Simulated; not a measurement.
# Charge state +1 of Fe_C in C (Fd-3m), part 2 of 2

Aim: the structure, spin and electronic states of Fe_C in C (Fd-3m) with charge +1. The model is a cell of 128 host atoms with 1 C taken out and 1 Fe put in.

Plane-wave PAW DFT, PBEsol; relaxation and single points of a defect supercell at fixed charge in a uniform background.

So far: Starting point; Relaxing the atoms, PBEsol.

## 3. Single point on the relaxed structure

Level of this step: plane-wave PAW DFT, PBEsol; single point of a charged defect supercell on the structure relaxed with PBEsol; PAW set soft_1.

The relaxed structure is kept and the sampling changed to a 2×2×2 shifted mesh. This run also reports how far each state near the gap is spread, and the spin density at the nuclei.

The sampling is now a 2×2×2 shifted mesh.

File qp1_M1.point/input.yaml:

```yaml
crystal:
  checkpoint: "../qp1_M1.relax.run"
  host: checkpoint
total_charge: 1
basis:
  ecutwfc: 420
  xc_grid: 2
hamiltonian:
  xc: pbesol
  pseudopotentials: { kind: paw, paw: { folder: soft_1 }, xc_functional: pbe }
kpoints:
  mp_grid: { grid: [2, 2, 2], shift: [0.5, 0.5, 0.5] }
magnetization:
  spin_polarized: true
  initial_magnetization: 1
  spin_locking: { lock_magnetization: hard }
scf:
  occupations: { method: fermi_dirac, width: 0.01 }
  max_iter: 80
output:
  forces: true
  eigenvalues: true
  charged_corrections:
    epsilon: 5.87
    static_epsilon: 5.87
    defect_position: [0.5, 0.5, 0.5]
  eigenstates: { localisation: true }
  populations: true
  efg: {}
checkpoint:
  read: "../qp1_M1.relax.run"
  write: "../qp1_M1.point.run"
  compress: false
  write_wavefunctions: false
  write_every: 100000
```

On the command line:

```sh
dft run input.yaml --threads 4 --pin off --max-ram 7536MiB --backend cpu --events-out ev --progress --plain --runs-dir out
```

Numbers of over 12 decimals in the logs are rounded to 6 here.

The program printed:

```text
[...]
crystal.checkpoint: the structure is that of <dir>, a `relax` run, at its step 10: its result, under pbesol at a charge of 1 e; 128 atoms read, 0 with a starting moment; crystal.structure_sha256 for this input is
[...]
Crystal: 128 atoms, lattice volume = 718.100 Å³
Basis set: ecut = 420 eV, 14163 PW (Γ), exchange–correlation on 144×144×144 points (8 copies of the dense FFT grid, shifted against one another)
Bands: 390, of which v1, the nominal top of the filled ones, is band 262 counted from 1 (261 counted from 0)
Symmetry: 1 space group operations
[...]
k-points: 4 of 8 (time reversal used)
[...]
Stability of the state it starts from, as read at its close in the collinear treatment: not read negative (Ritz values of 1 − χ₀K, real part plus size of imaginary part, from 0.26 to 0.96, by its mixing steps under no symmetry); [...]
Starting moments: Σ|m| = 1 μB on 128 of 128 sites; this step starts from the density that it was given
[...]
iter 1 solved again at ethr=8.99e-6 eV; its pass at ethr=3.10e-3 eV (dr2=4.70e-2 eV) is discarded
[...]
SCF iter  11: F=-35783.517022 eV  HF=-35783.517022 eV  |F-HF|=8.11e-9  |Δ(HF+E_count)|=   3.06e-8  Δρ=8.48e-7 (↑4.16e-7 ↓8.48e-7)  dr2=1.03e-8  dr2_m=1.21e-9  M=1.000 μB ∫|m|=1.232 μB  ethr=1.91e-11  ⟨swp⟩=6.2  Hψ=12346  notcnv=0
SCF 1 converged in 11 iterations: F = -35783.517022 eV  dr2 = 1.03e-8
[...]
SCF converged after 11 iterations
[...]
Magnetization: 1.0000 μB (262.0000 up, 261.0000 down)
Absolute magnetization: 1.2334 μB (∫|ρ↑−ρ↓|, with the PAW one-centre terms)
[...]
Per-site moments (μB) at R_I (Å): [(1.814025224385645e-5, 0.634182), (-4.953313399969128e-5, 0.634136), (7.998795293835784e-5, 0.633934), [... 125 left out ...]
Free energy (F): -35783.517022 eV
[...]
Internal energy: -35783.511629 eV  (E = F + TS)
E sigma→0 (E₀):  -35783.514326 eV
Entropy (-TS):   -0.005393 eV (-0.042 meV/atom)
Fermi energy:    13.470153 (↑ 14.497904, ↓ 13.470153) eV
[...]
--- Forces (eV/Å), atoms counted from 1 ---
  atom   1  C      0.02909528     0.02950416     0.02944209
  atom   2  C     -0.02929185    -0.02957488    -0.02916334
  [... 51 atoms left out ...]
  atom  54  C     -0.34690890     0.04310088     0.03182490
  atom  55  C      0.12299050    -0.05786926    -0.04537068
  [... 21 atoms left out ...]
  atom  77  C      0.02374326     0.05801451    -0.00846908
  atom  78  C      0.03257973    -0.34627256     0.04566133
  atom  79  C     -0.05326962     0.12537351    -0.05219182
  [... 4 atoms left out ...]
  atom  84  C      0.04317499     0.02931311    -0.35118429
  atom  85  Fe     0.21589412     0.21774364     0.22044015
  atom  86  C     -0.03921651    -0.03745726    -0.04170945
  atom  87  C      0.00853956     0.04129435     0.00250429
  [... 29 atoms left out ...]
  atom 117  C     -0.00095914     0.00758920     0.04174535
  [... 11 atoms left out ...]
  max |Σ_I F_I| component: 2.86e-5 eV/Å
--- PAW observables at the nuclei: V_zz in 10²¹ V/m², potentials from the cell's mean, atoms counted from 1 ---
  [... 106 lines on atoms farther from the defect left out ...]
  atom  54  C  V_zz =    -0.625261   η = 0.1012   by run symmetry: allowed
            electrostatic potential = -419.789786 V   contact ρ = 860.896529 e/Å³   contact ρ_s (e/Å³): all electrons -0.073882, valence -0.096789
  atom  55  C  V_zz =    +0.268551   η = 0.7283   by run symmetry: allowed
[...]
atom  77  C  V_zz =    +0.293213   η = 0.4623   by run symmetry: allowed
[...]
atom  78  C  V_zz =    -0.625123   η = 0.1004   by run symmetry: allowed
[...]
atom  79  C  V_zz =    +0.267367   η = 0.7349   by run symmetry: allowed
[...]
atom  84  C  V_zz =    -0.625519   η = 0.1049   by run symmetry: allowed
[...]
atom  85  Fe V_zz =    -0.471238   η = 0.0229   by run symmetry: allowed
[...]
atom  86  C  V_zz =    -0.691706   η = 0.0022   by run symmetry: allowed
[...]
atom  87  C  V_zz =    +0.253203   η = 0.4858   by run symmetry: allowed
[...]
atom 117  C  V_zz =    +0.252748   η = 0.4834   by run symmetry: allowed
[...]
--- Charged-cell corrections in eV (Makov–Payne, q = +1.000 e, ε = 5.870) ---
[...]
E_corr1          = +0.395605  (monopole, q²α_M/2εL)
[...]
--- Band table (eV; the first three rows and the last of 8) ---
[...]
[... further k-points left out ...]
--- Löwdin populations: 128 sites ---
  site symbol       q [e]    m [muB]
     0      C      3.9822     0.0000
     1      C      3.9817    -0.0001
  [... 51 atoms left out ...]
    53      C      4.0876    -0.0295
    54      C      3.9912     0.0111
  [... 21 atoms left out ...]
    76      C      3.9933     0.0107
    77      C      4.0876    -0.0295
    78      C      3.9912     0.0111
  [... 4 atoms left out ...]
    83      C      4.0877    -0.0295
    84     Fe     15.1897     0.9789
    85      C      4.0977    -0.0290
    86      C      3.9899     0.0107
  [... 29 atoms left out ...]
   116      C      3.9899     0.0106
  [... 11 atoms left out ...]
  spilling = 0.003241 (of n_electrons = 523.000000)
```

Wall time 4.2 min (4 threads of Intel Xeon Platinum 8259CL at 2.50GHz (Skylake/Cascade Lake), shared host); peak memory 5.7 GiB.

The column dr2 measures how far the density is from self-consistency, as an energy; F and HF (Harris–Foulkes) agree once it is small.

Under PBEsol at a 2×2×2 shifted mesh the largest force component on this structure is 0.35 eV/Å, so it isn't at rest in these settings.

States next to the filling edge at the first k-point, on the run's own zero (eigenstates.tsv). The participation number counts the atoms that a state is spread over, of 128; bands count from 0.

| spin | band | energy (eV) | occupation | participation | largest share on | share |
| --- | --- | --- | --- | --- | --- | --- |
| down | 256 | 12.452 | 1.00 | 112.3 | Fe85 | 0.03 |
| down | 257 | 12.936 | 1.00 | 117.2 | Fe85 | 0.02 |
| down | 258 | 13.392 | 1.00 | 47.7 | Fe85 | 0.12 |
| down | 259 | 13.392 | 1.00 | 50.8 | Fe85 | 0.11 |
| down | 260 | 13.435 | 0.97 | 2.3 | Fe85 | 0.66 |
| down | 261 | 13.436 | 0.97 | 2.4 | Fe85 | 0.65 |
| down | 262 | 16.142 | 0.00 | 5.5 | Fe85 | 0.38 |
| down | 263 | 16.258 | 0.00 | 5.9 | Fe85 | 0.36 |
| down | 264 | 16.258 | 0.00 | 5.9 | Fe85 | 0.36 |
| down | 265 | 18.302 | 0.00 | 122.2 | C103 | 0.01 |
| down | 266 | 18.302 | 0.00 | 122.1 | C121 | 0.01 |
| up | 256 | 12.374 | 1.00 | 12.1 | Fe85 | 0.28 |
| up | 257 | 12.527 | 1.00 | 6.9 | Fe85 | 0.37 |
| up | 258 | 12.527 | 1.00 | 6.8 | Fe85 | 0.38 |
| up | 259 | 12.921 | 1.00 | 116.8 | Fe85 | 0.02 |
| up | 260 | 13.382 | 1.00 | 115.5 | Fe85 | 0.02 |
| up | 261 | 13.383 | 1.00 | 115.5 | Fe85 | 0.02 |
| up | 262 | 15.911 | 0.00 | 5.9 | Fe85 | 0.35 |
| up | 263 | 16.041 | 0.00 | 6.4 | Fe85 | 0.33 |
| up | 264 | 16.042 | 0.00 | 6.4 | Fe85 | 0.33 |
| up | 265 | 18.298 | 0.00 | 122.2 | C103 | 0.01 |
| up | 266 | 18.299 | 0.00 | 122.2 | C121 | 0.01 |

Valence electrons by atom (Löwdin), nearest atoms first, with the excess over far atoms of the same element, which can also hold differences between inequivalent host sites (the log counts sites from 0):

| atom | distance from the centre (Å) | electrons | excess |
| --- | --- | --- | --- |
| Fe85 | 0.03 | 15.190 | - |
| C86 | 1.73 | 4.098 | 0.116 |
| C78 | 1.75 | 4.088 | 0.106 |
| C54 | 1.75 | 4.088 | 0.106 |
| C84 | 1.75 | 4.088 | 0.106 |
| C87 | 2.54 | 3.990 | 0.008 |
| C79 | 2.54 | 3.991 | 0.009 |
| C55 | 2.54 | 3.991 | 0.009 |

The largest moments in the atoms' spheres: Fe85 0.79, C54 -0.01, C78 -0.01, C84 -0.01, C86 -0.01, C109 0.01 μB.

Contact couplings A = (2/3) μ0 ge μB gN μN ρs / (2S h), for each element's most abundant magnetic isotope:

```csv
atom,isotope,distance from the centre (Å),contact spin density (e/Å³),A (MHz)
C86,13C,1.73,-0.0778,-13.0
C84,13C,1.75,-0.0739,-12.3
C54,13C,1.75,-0.0739,-12.3
C78,13C,1.75,-0.0739,-12.3
Fe85,57Fe,0.03,-0.445,-9.5
C83,13C,2.55,0.0557,9.3
C53,13C,2.55,0.0556,9.3
C77,13C,2.54,0.0555,9.2
C87,13C,2.54,0.0545,9.1
C117,13C,2.54,0.0544,9.1
```

From the caveats of place-levels on the PBEsol run of this state at a 2×2×2 shifted mesh, each cut to its opening words:

- charge +1 (1 μB): a band-filling correction moves a carrier to the host's band edge, which changes its energy by -0.166 eV

## 4. Summary of results

```yaml
charge: +1
total_moment: 1.00 μB, locked in the input
energy_gained_in_the_first_finished_relaxation_of_this_state_as_set_up: 12.06 eV, from the randomly displaced start
largest_displacement_from_the_ideal_sites: 0.21 Å
neighbours_of_fe85: C 1.74, C 1.74, C 1.74, C 1.75, C 2.52, C 2.52, C 2.52, C 2.55, C 2.55, C 2.55, C 2.55, C 2.55, C 2.55, C 2.56 Å
move_of_fe85_off_its_site: 0.03 Å
states_at_the_filling_edge: filled in part
largest_moment_in_an_atom_s_sphere: 0.79 μB on Fe85
```

At charge +1 the cell relaxes by 12.06 eV from its start (a figure that depends in part on that start) in its first finished relaxation; after the last one (PBEsol) atoms stand up to 0.21 Å from the ideal sites. place-levels (PBEsol) holds charge +1 at 1 μB, and puts (+1/0) at 0.00 eV (with band filling) above the valence top, with a gap of 4.02 eV. The energy fell by 12.058 eV from the randomly displaced start; against the sites as typed, C54 ends farthest off, by 0.21 Å, once the mean shift is taken out. Against a neutral run at the same places, place-levels reads the difference in charge as narrow (1.04 Å where it is widest against the cell, wide from 1.42 Å); the carrier so read can be that of either run. Under PBEsol at a 2×2×2 shifted mesh, some levels at the filling edge are filled in part, under a smearing of 0.01 eV. Under PBEsol at a 2×2×2 shifted mesh, the place-levels run that reads this state adds a band-filling term of -0.17 eV, which it does where it finds carriers beyond a band edge of the host. Keep in mind: PBEsol makes the gap too small and tends to spread out bound carriers; force components of up to 0.35 eV/Å remain in a run at the final settings.

[Logs are printed without paths, hosts, clocks, repeated set-up lines and the standing remarks that a program may print on its own settings, such as how far it seeks lower states.]

[Hosts, paths, dates, database ids (printed as entryN), source tags and the programs' standing remarks are cut or masked in the printed files.]

[A defect's name tells the site on which it was built; relaxed atoms can leave that site.]

[For some hosts the program warned that the k-mesh of the response run may be too coarse for force constants and the static dielectric constant; such warnings are not shown here.]
